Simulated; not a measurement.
**Polarisability and absorbance of two-dimensional TePtSe (model structure)**

A sheet has no bulk dielectric constant, so the results for TePtSe (model structure) are given per area. The structure is a model built here, which may or may not match a known phase.

Method: DFT, PBE, plane-wave PAW, default files, scalar-relativistic, independent-particle optical response without local fields.

## 1. Starting point

The cell holds 3 atoms: 1 Pt, 1 Te and 1 Se. Cell: a = 3.852 Å, b = 3.852 Å, c = 28.796 Å, α = 90.0°, β = 90.0°, γ = 120.0°. The Te of the upper face replaced by Se in a single layer of Te2Pt. Vacuum lies along c. The height across the vacuum is the one that the program set for its solve, not the one typed.

## 2. Relaxation

Spectra hang on bond lengths, so the cell is first brought to its minimum.

This step: DFT, PBE, plane-wave PAW, default files, scalar-relativistic, relaxation.

input.yaml reads:

```yaml
crystal:
  lattice:
    - [3.85232524, 0.0, 0.0]
    - [-1.92616262, 3.33621152, 0.0]
    - [0.0, 0.0, 18.6005]
  atoms:
    - { symbol: Pt, position: [0.33333333, 0.66666667, 0.5] }
    - { symbol: Te, position: [0.66666667, 0.33333333, 0.43284462] }
    - { symbol: Se, position: [0.0, 0.0, 0.56715538] }
  periodic: [true, true, false]
kpoints:
  mp_grid: { grid: [8, 8, 1] }
scf:
  occupations: { method: fermi_dirac, width: 0.05 }
hamiltonian:
  xc: pbe
  pseudopotentials: { kind: paw }
output:
  forces: true
  stress: true
relax:
  f_tol: 0.02
  max_steps: 50
  cell: {}
```

Command:

```console
dft run input.yaml --threads 4 --pin off --max-ram 8192MiB --backend cpu --events-out ev --progress --plain --runs-dir out
```

Numbers of over 12 decimals in the logs are rounded to 6 here.

Output:

```text
Warning: crystal.periodic: the lattice vector that does not repeat stood 0.000° off the slab's normal, 18.601 Å along it as the deck builds it. The run solves the slab on a vector along the normal, 28.796 Å long, with every atom where it was (on the deck's vector they left 16.10 Å outside them, and the widest stretch free of ions among them is 1.25 Å). A fractional position that the run reports is one of the run's ce [...]
crystal.periodic: the lattice vector that does not repeat stood 0.000° off the slab's normal, 18.601 Å along it as the deck builds it. The run solves the slab on a vector along the normal, 28.796 Å long, with every atom where it was (on the deck's vector they left 16.10 Å outside them, and the widest stretch free of ions among them is 1.25 Å). A fractional position that the run reports is one of the run's cell, which [...]
Engine: dft, x86_64-unknown-linux-gnu
Pseudopotentials: kind: paw
Pseudopotential: Pt, paw, valence charge 18, recommended cutoff 420 eV (normal), Pt.paw
Pseudopotential: Te, paw, valence charge 16, recommended cutoff 420 eV (normal), Te.paw
Pseudopotential: Se, paw, valence charge 16, recommended cutoff 420 eV (normal), Se.paw
Functional definition: PBE
  parameter kappa = 0.804
  parameter beta = 0.066725
  exchange = pbe_x(kappa = kappa, mu = beta*pi^2/3)
  correlation = pbe_c(beta = beta)
Crystal: 3 atoms, lattice volume = 370.097 Å³
Basis set: ecut = 420 eV, 7249 PW (Γ), exchange–correlation on 54×54×400 points (8 copies of the dense FFT grid, shifted against one another)
Bands: 30, of which v1, the nominal top of the filled ones, is band 25 counted from 1 (24 counted from 0)
Symmetry: 6 space group operations
Space group: P3m1 (ITA 156), of the structure as read, at distance tolerance 7.2e-5 Å
k-points: 10 of 64 (time reversal used)
Non-local potential: Pt, projectors of the file, l = 0: 3, l = 1: 2, l = 2: 2, l = 3: 1
Non-local potential: Te, projectors of the file, l = 0: 2, l = 1: 2, l = 2: 2, l = 3: 2
Non-local potential: Se, projectors of the file, l = 0: 2, l = 1: 2, l = 2: 3, l = 3: 1
PAW form: soft (Blöchl's): semilocal exchange-correlation on the pseudo side does not see the compensation charge
PAW one-centre angular grid: Pt, 590 points (default); XC on 64 Gauss nodes
PAW one-centre angular grid: Te, 590 points (default); XC on 64 Gauss nodes
PAW one-centre angular grid: Se, 590 points (default); XC on 64 Gauss nodes
Initial density: superposition of atomic densities (neutral atoms: chi_scale 0, normalization atom), corrected by the library's trained network
Initial wavefunctions: pseudopotential atomic-orbital guess
Functional: x = pbe(κ = 0.804, μ = 0.219515), c = pbe(β = 0.066725)
SCF iter   1: F=—  HF=-24972.894824 eV  |F-HF|=—  |Δ(HF+E_count)|=         —  Δρ=1.57e-3  dr2=1.63e-2  ethr=1.77e-3  ⟨swp⟩=14.5  Hψ=2110  notcnv=0
preconditioner: auto → Resta (q_TF=auto, 1.954 Å⁻¹)  ε∞=2.0  [insulator: Δε(μ)=1.109 eV  Ē_g=9.165 eV  σ=0.050 eV  W_gap=1.00  n_scr=46 (ndim 8)  ℏωp=9.1 eV  f_vac=0.781  D(μ)=0.00/eV (n_scr^D=0)  ε∞_Penn≈2.0  vacuum switching on, ρ_ref=6.1e-3 e/Å³]
SCF iter   2: F=—  HF=-24972.891692 eV  |F-HF|=—  |Δ(HF+E_count)|=   3.13e-3  Δρ=1.02e-3  dr2=2.73e-2  ethr=3.26e-5  ⟨swp⟩=3.7  Hψ=779  notcnv=0  defer=2
SCF iter   3: F=—  HF=-24972.889608 eV  |F-HF|=—  |Δ(HF+E_count)|=   2.08e-3  Δρ=5.19e-4  dr2=6.23e-3  ethr=3.26e-5  ⟨swp⟩=3.6  Hψ=500  notcnv=0  defer=2
SCF iter   4: F=—  HF=-24972.889281 eV  |F-HF|=—  |Δ(HF+E_count)|=   3.27e-4  Δρ=3.32e-4  dr2=5.49e-4  ethr=1.25e-5  ⟨swp⟩=2.5  Hψ=448  notcnv=0  defer=2
SCF iter   5: F=—  HF=-24972.889261 eV  |F-HF|=—  |Δ(HF+E_count)|=   2.01e-5  Δρ=1.04e-4  dr2=3.31e-5  ethr=1.10e-6  ⟨swp⟩=3.0  Hψ=484  notcnv=0  defer=2
SCF iter   6: F=—  HF=-24972.889259 eV  |F-HF|=—  |Δ(HF+E_count)|=   2.00e-6  Δρ=2.57e-5  dr2=1.48e-6  ethr=6.63e-8  ⟨swp⟩=3.3  Hψ=645  notcnv=0  defer=2
SCF iter   7: F=—  HF=-24972.889263 eV  |F-HF|=—  |Δ(HF+E_count)|=   4.01e-6  Δρ=5.96e-6  dr2=1.25e-7  ethr=2.97e-9  ⟨swp⟩=3.1  Hψ=635  notcnv=0  defer=2
SCF iter   8: F=-24972.889263 eV  HF=-24972.889263 eV  |F-HF|=1.68e-8  |Δ(HF+E_count)|=   1.98e-7  Δρ=1.11e-6  dr2=5.36e-9  ethr=2.00e-10  ⟨swp⟩=7.0  Hψ=1269  notcnv=0
SCF 1 converged in 8 iterations: F = -24972.889263 eV  dr2 = 5.36e-9
  greatest PAW one-centre occupation: 1.000 electrons in one spin orbital (limit 2), on the Pt atom at site 0 (counted from 0), in its partial waves of l = 0
relax step   1: F+E_penalty+E_count = -24972.88926329 eV  Δ(F+E_penalty+E_count) = +0.000e0 eV  max|allowed force component| = 2.136e0 eV/Å  Δτ_max = 0.0000 Å  P = +5.456 N/m  Ω = 370.097 Å³  fix = [c, alpha, beta]  reactions: c +0.000 N/m  (8 SCF iters, dr2 threshold 1.00e-7 eV, accepted)
Crystal: 3 atoms, lattice volume = 375.550 Å³
Basis set: ecut = 420 eV, 7405 PW (Γ), exchange–correlation on 54×54×400 points (8 copies of the dense FFT grid, shifted against one another)
Initial density: handed on by an earlier stage of this run
Initial wavefunctions: those handed on with the density
iter 1 solved again at ethr=1.36e-4 eV; its pass at ethr=3.10e-3 eV (dr2=6.80e-2 eV) is discarded
SCF iter   1: F=—  HF=-24973.072386 eV  |F-HF|=—  |Δ(HF+E_count)|=         —  Δρ=6.26e-3  dr2=7.34e-2  ethr=1.36e-4  ⟨swp⟩=2.1  Hψ=2160  notcnv=0
preconditioner: auto → Resta (q_TF=auto, 1.950 Å⁻¹)  ε∞=2.1  [insulator: Δε(μ)=0.822 eV  Ē_g=8.552 eV  σ=0.050 eV  W_gap=1.00  n_scr=46 (ndim 8)  ℏωp=9.0 eV  f_vac=0.769  D(μ)=0.00/eV (n_scr^D=0)  ε∞_Penn≈2.1  vacuum switching on, ρ_ref=5.3e-3 e/Å³]
SCF iter   2: F=—  HF=-24973.066785 eV  |F-HF|=—  |Δ(HF+E_count)|=   5.60e-3  Δρ=3.66e-3  dr2=3.85e-2  ethr=1.36e-4  ⟨swp⟩=4.2  Hψ=646  notcnv=0
SCF iter   3: F=—  HF=-24973.069375 eV  |F-HF|=—  |Δ(HF+E_count)|=   2.59e-3  Δρ=2.24e-3  dr2=6.61e-2  ethr=7.69e-5  ⟨swp⟩=2.7  Hψ=480  notcnv=0
SCF iter   4: F=—  HF=-24973.066940 eV  |F-HF|=—  |Δ(HF+E_count)|=   2.43e-3  Δρ=1.20e-3  dr2=3.83e-2  ethr=7.69e-5  ⟨swp⟩=3.0  Hψ=459  notcnv=0  defer=1
SCF iter   5: F=—  HF=-24973.064435 eV  |F-HF|=—  |Δ(HF+E_count)|=   2.50e-3  Δρ=4.20e-4  dr2=1.67e-3  ethr=7.67e-5  ⟨swp⟩=1.9  Hψ=399  notcnv=0  defer=1
SCF iter   6: F=—  HF=-24973.064505 eV  |F-HF|=—  |Δ(HF+E_count)|=   6.96e-5  Δρ=1.27e-4  dr2=6.39e-5  ethr=3.34e-6  ⟨swp⟩=2.6  Hψ=451  notcnv=0  defer=1
SCF iter   7: F=—  HF=-24973.064478 eV  |F-HF|=—  |Δ(HF+E_count)|=   2.63e-5  Δρ=4.65e-5  dr2=1.08e-5  ethr=1.28e-7  ⟨swp⟩=3.2  Hψ=577  notcnv=0  defer=1
SCF iter   8: F=—  HF=-24973.064480 eV  |F-HF|=—  |Δ(HF+E_count)|=   1.62e-6  Δρ=1.89e-5  dr2=3.36e-6  ethr=2.16e-8  ⟨swp⟩=2.0  Hψ=402  notcnv=0  defer=1
[...]
Crystal: 3 atoms, lattice volume = 374.987 Å³
iter 1 solved again at ethr=3.30e-5 eV; its pass at ethr=3.10e-3 eV (dr2=1.65e-2 eV) is discarded
SCF iter   1: F=—  HF=-24973.106308 eV  |F-HF|=—  |Δ(HF+E_count)|=         —  Δρ=3.11e-3  dr2=1.50e-2  ethr=3.30e-5  ⟨swp⟩=2.3  Hψ=1822  notcnv=0
preconditioner: auto → Resta (q_TF=auto, 1.950 Å⁻¹)  ε∞=2.1  [insulator: Δε(μ)=1.081 eV  Ē_g=8.736 eV  σ=0.050 eV  W_gap=1.00  n_scr=46 (ndim 8)  ℏωp=9.0 eV  f_vac=0.776  D(μ)=0.00/eV (n_scr^D=0)  ε∞_Penn≈2.1  vacuum switching on, ρ_ref=5.5e-3 e/Å³]
SCF iter   2: F=—  HF=-24973.106117 eV  |F-HF|=—  |Δ(HF+E_count)|=   1.91e-4  Δρ=1.75e-3  dr2=1.75e-2  ethr=3.01e-5  ⟨swp⟩=3.1  Hψ=511  notcnv=0
SCF iter   3: F=—  HF=-24973.106837 eV  |F-HF|=—  |Δ(HF+E_count)|=   7.21e-4  Δρ=1.28e-3  dr2=2.67e-2  ethr=3.01e-5  ⟨swp⟩=3.0  Hψ=537  notcnv=0
SCF iter   4: F=—  HF=-24973.105039 eV  |F-HF|=—  |Δ(HF+E_count)|=   1.80e-3  Δρ=4.40e-4  dr2=1.76e-3  ethr=3.01e-5  ⟨swp⟩=2.7  Hψ=463  notcnv=0
SCF iter   5: F=—  HF=-24973.104834 eV  |F-HF|=—  |Δ(HF+E_count)|=   2.05e-4  Δρ=1.25e-4  dr2=5.21e-5  ethr=3.52e-6  ⟨swp⟩=2.8  Hψ=460  notcnv=0
SCF iter   6: F=—  HF=-24973.104780 eV  |F-HF|=—  |Δ(HF+E_count)|=   5.38e-5  Δρ=4.93e-5  dr2=1.40e-5  ethr=1.04e-7  ⟨swp⟩=3.7  Hψ=575  notcnv=0
SCF iter   7: F=—  HF=-24973.104782 eV  |F-HF|=—  |Δ(HF+E_count)|=   1.38e-6  Δρ=1.50e-5  dr2=6.22e-7  ethr=2.79e-8  ⟨swp⟩=2.7  Hψ=521  notcnv=0
SCF iter   8: F=-24973.104782 eV  HF=-24973.104782 eV  |F-HF|=3.14e-8  |Δ(HF+E_count)|=   5.11e-7  Δρ=3.07e-6  dr2=1.09e-7  ethr=6.00e-10  ⟨swp⟩=7.0  Hψ=1335  notcnv=0
SCF 3 converged in 8 iterations: F = -24973.104782 eV  dr2 = 1.09e-7
relax step   3: F+E_penalty+E_count = -24973.10478204 eV  Δ(F+E_penalty+E_count) = -4.030e-2 eV  max|allowed force component| = 2.525e-1 eV/Å  Δτ_max = 0.0860 Å  P = +0.793 N/m  Ω = 374.987 Å³  energy of the carried Pulay correction = -2.193e-4 eV  fix = [c, alpha, beta]  reactions: c +0.000 N/m  (8 SCF iters, dr2 threshold 3.00e-7 eV, accepted)
[...]
relax step   4: F+E_penalty+E_count = -24973.10841962 eV  Δ(F+E_penalty+E_count) = -3.638e-3 eV  max|allowed force component| = 1.832e-2 eV/Å  Δτ_max = 0.0163 Å  P = +0.307 N/m  Ω = 375.428 Å³  energy of the carried Pulay correction = -2.389e-4 eV  fix = [c, alpha, beta]  reactions: c +0.000 N/m  (7 SCF iters, dr2 threshold 3.00e-7 eV, accepted)
[...]
relax step   5: F+E_penalty+E_count = -24973.10899423 eV  Δ(F+E_penalty+E_count) = -5.746e-4 eV  max|allowed force component| = 3.383e-2 eV/Å  Δτ_max = 0.0056 Å  P = +0.107 N/m  Ω = 377.236 Å³  energy of the carried Pulay correction = -3.192e-4 eV  fix = [c, alpha, beta]  reactions: c +0.000 N/m  (6 SCF iters, dr2 threshold 1.50e-7 eV, accepted)
[...]
relax step   6: F+E_penalty+E_count = -24973.10908561 eV  Δ(F+E_penalty+E_count) = -9.137e-5 eV  max|allowed force component| = 4.128e-3 eV/Å  Δτ_max = 0.0016 Å  P = +0.014 N/m  Ω = 377.849 Å³  energy of the carried Pulay correction = -3.463e-4 eV  fix = [c, alpha, beta]  reactions: c +0.000 N/m  (6 SCF iters, dr2 threshold 7.15e-8 eV, accepted)
Initial wavefunctions: pseudopotential atomic-orbital guess (no wavefunctions were taken with the density)
iter 1 solved again at ethr=1.98e-6 eV; its pass at ethr=3.10e-3 eV (dr2=9.92e-4 eV) is discarded
SCF iter   1: F=—  HF=-24973.102858 eV  |F-HF|=—  |Δ(HF+E_count)|=         —  Δρ=1.52e-4  dr2=2.59e-6  ethr=1.98e-6  ⟨swp⟩=5.7  Hψ=2989  notcnv=0
eigensolver tolerance schedule: the retry pair's looser diagonalisation over-reported the residual by 382.48 of it (diagonalisation noise at 0.32 of the residual, at the tolerance the schedule requests for it); recorded, not acted on — ethr = c·dr2/N_el stays at c = 1.0e-1
preconditioner: auto → Resta (q_TF=auto, 1.948 Å⁻¹)  ε∞=2.1  [insulator: Δε(μ)=1.053 eV  Ē_g=8.657 eV  σ=0.050 eV  W_gap=1.00  n_scr=46 (ndim 8)  ℏωp=9.0 eV  f_vac=0.775  D(μ)=0.00/eV (n_scr^D=0)  ε∞_Penn≈2.1  vacuum switching on, ρ_ref=5.4e-3 e/Å³]
SCF iter   2: F=—  HF=-24973.107030 eV  |F-HF|=—  |Δ(HF+E_count)|=   4.17e-3  Δρ=7.63e-5  dr2=1.16e-6  ethr=5.17e-9  ⟨swp⟩=4.3  Hψ=826  notcnv=0
SCF iter   3: F=—  HF=-24973.108761 eV  |F-HF|=—  |Δ(HF+E_count)|=   1.73e-3  Δρ=3.32e-5  dr2=4.85e-6  ethr=2.32e-9  ⟨swp⟩=3.8  Hψ=590  notcnv=0  recentre
SCF iter   4: F=—  HF=-24973.109210 eV  |F-HF|=—  |Δ(HF+E_count)|=   4.48e-4  Δρ=1.41e-5  dr2=2.89e-7  ethr=2.32e-9  ⟨swp⟩=3.1  Hψ=447  notcnv=0
SCF iter   5: F=—  HF=-24973.109370 eV  |F-HF|=—  |Δ(HF+E_count)|=   1.61e-4  Δρ=4.51e-6  dr2=8.92e-8  ethr=5.79e-10  ⟨swp⟩=3.3  Hψ=513  notcnv=0
SCF iter   6: F=—  HF=-24973.109391 eV  |F-HF|=—  |Δ(HF+E_count)|=   2.06e-5  Δρ=6.19e-7  dr2=2.45e-9  ethr=1.78e-10  ⟨swp⟩=2.9  Hψ=447  notcnv=0
SCF iter   7: F=—  HF=-24973.109391 eV  |F-HF|=—  |Δ(HF+E_count)|=   1.05e-7  Δρ=2.71e-7  dr2=2.71e-10  ethr=4.89e-12  ⟨swp⟩=3.3  Hψ=574  notcnv=0
SCF iter   8: F=-24973.109391 eV  HF=-24973.109391 eV  |F-HF|=4.87e-9  |Δ(HF+E_count)|=   2.50e-7  Δρ=5.48e-8  dr2=1.21e-11  ethr=1.00e-12  ⟨swp⟩=7.7  Hψ=2021  notcnv=0
SCF 7 converged in 8 iterations: F = -24973.109391 eV  dr2 = 1.21e-11
relax step   7: F+E_penalty+E_count = -24973.10939101 eV  Δ(F+E_penalty+E_count) = -3.054e-4 eV  max|allowed force component| = 4.149e-3 eV/Å  Δτ_max = 0.0000 Å  P = +0.011 N/m  Ω = 377.849 Å³  fix = [c, alpha, beta]  reactions: c +0.000 N/m  stress off target by 1.14e-2 N/m on what of the cell is left free  SCF on the basis re-selected at this cell (its energy is not comparable with the rows above)  (8 SCF iters)
basis re-selected at this cell: Δ(F+E_penalty+E_count) = -3.054e-4 eV, ΔP = -0.003 N/m vs the last step (what re-selecting the basis moved, of the pressure what is left beyond the Pulay correction that the steps carried, after the strain that the cell walked since its last selection, with what the two solves' SCF thresholds leave and, on support functions, any second-order correction that the steps lacked; it is no m [...]
SCF converged after 8 iterations
Free energy (F): -24973.109391 eV
Harris-Foulkes:  -24973.109391 eV  (|F-HF|=4.87e-9)
Internal energy: -24973.109383 eV  (E = F + TS)
E sigma→0 (E₀):  -24973.109387 eV
Entropy (-TS):   -0.000008 eV (-0.003 meV/atom)
Fermi energy:    -4.743969 eV
--- Per-component energies (eV) ---
  E_band       = -1719.506928
  E_kinetic    = 935.327800
  E_local      = -106281.610067  (includes V_loc(G=0)·N_el)
  E_nonlocal   = -706.146836
  E_hartree    = 52644.370911
  E_xc         = -489.670951
  E_vxc        = -504.296253  (∫ρ·V_xc dr)
  E_paw        = -16028.608991  (= ΣΔE_a)
  E_vpaw       = -451.523062  (= ΣTr[D̂ρ^β])
  E_aug_tail   = -0.000595  (compensation charges beyond the density's cutoff)
  E_ewald      = 44953.229345
  E_smearing   = -0.000008  (= −TS)
  E_closure    = 0.000000  (closes the sum)
  Σ components = -24973.109391   (vs F -24973.109391, Δ=0.00e0)
--- Forces (eV/Å), atoms counted from 1 ---
  atom   1  Pt     0.00000000     0.00000000    -0.00414862
  atom   2  Te     0.00000000    -0.00000000     0.00047550
  atom   3  Se    -0.00000000     0.00000000     0.00367343
  max |Σ_I F_I| component: 3.02e-7 eV/Å
--- 2D stress c σ (N/m, compression-positive) ---
        0.011357       0.000000      -0.000000
        0.000000       0.011357       0.000000
       -0.000000       0.000000       0.000000
  P = ½ c Tr σ = 0.0114 N/m
--- Relaxed structure (6 steps of the walk, 6 accepted, 1 SCFs on fresh bases) ---
  F+E_penalty+E_count = -24973.10939101 eV   max|allowed force component| = 4.149e-3 eV/Å   (the final SCF, on the basis selected at the relaxed cell)
  cell:  # Å, volume = 377.8493 Å³
    - [3.892460, 1.4852859394972103e-18, 0]
    - [-1.946230, 3.370969, 0]
    - [0, 0, 28.796495]
  atoms:
    - { symbol: Pt, position: [0.333333, 0.666667, 0.324341] }
    - { symbol: Te, position: [0.666667, 0.333333, 0.275463] }
    - { symbol: Se, position: [2.2805697084690296e-18, 0, 0.369090] }
```

Elapsed: 11 s, on 4 threads of Intel Xeon 6975P-C (Granite Rapids), shared host; peak memory 0.74 GiB.

With the open boundary the program solves in a cell lengthened to 28.8 Å along the normal; volumes below are of that cell.

Relaxation path:

| step | energy less that of the first step (eV) | largest force component (eV/Å) | volume (Å³) |
| --- | --- | --- | --- |
| 1 | 0.0000 | 2.1355 | 370.10 |
| 2 | -0.1752 | 0.8360 | 375.55 |
| 3 | -0.2155 | 0.2525 | 374.99 |
| 4 | -0.2192 | 0.0183 | 375.43 |
| 5 | -0.2197 | 0.0338 | 377.24 |
| 6 | -0.2198 | 0.0041 | 377.85 |
| 7* | -0.2201 | 0.0041 | 377.85 |

Relaxation steps marked * repeat the geometry before them on a plane-wave basis chosen anew for their cell, so energy and pressure can jump there.

Forces are held to the 6 operations that the run works with; a distortion that breaks them can't arise in this run.

| cell as run | before | after | change |
| --- | --- | --- | --- |
| a (Å) | 3.852 | 3.892 | +1.0 % |
| b (Å) | 3.852 | 3.892 | +1.0 % |

The atoms that moved most (Å, along periodic axes as changes of fractional coordinates times the final cell, across vacuum about the mean position):

| atom | dx | dy | dz | length |
| --- | --- | --- | --- | --- |
| Te2 | 0.000 | 0.000 | -0.119 | 0.119 |
| Se3 | 0.000 | 0.000 | 0.079 | 0.079 |
| Pt1 | 0.000 | 0.000 | 0.040 | 0.040 |

Final coordinates:

```
Pt Te Se
1.0
     3.89246    0.00000    0.00000
    -1.94623    3.37097    0.00000
     0.00000    0.00000   28.79649
Pt Te Se
1 1 1
Cartesian
  0.0000 2.2473 9.3399
  1.9462 1.1237 7.9324
  0.0000 0.0000 10.6285
```

The relaxation ends with a largest force component of 0.0041 eV/Å.

[end of part 1 of 2]

[Logs are printed without paths, hosts, clocks, repeated set-up lines and the standing remarks that a program may print on its own settings, such as how far it seeks lower states.]

[Hosts, paths, dates, database ids (printed as entryN), source tags and the programs' standing remarks are cut or masked in the printed files.]
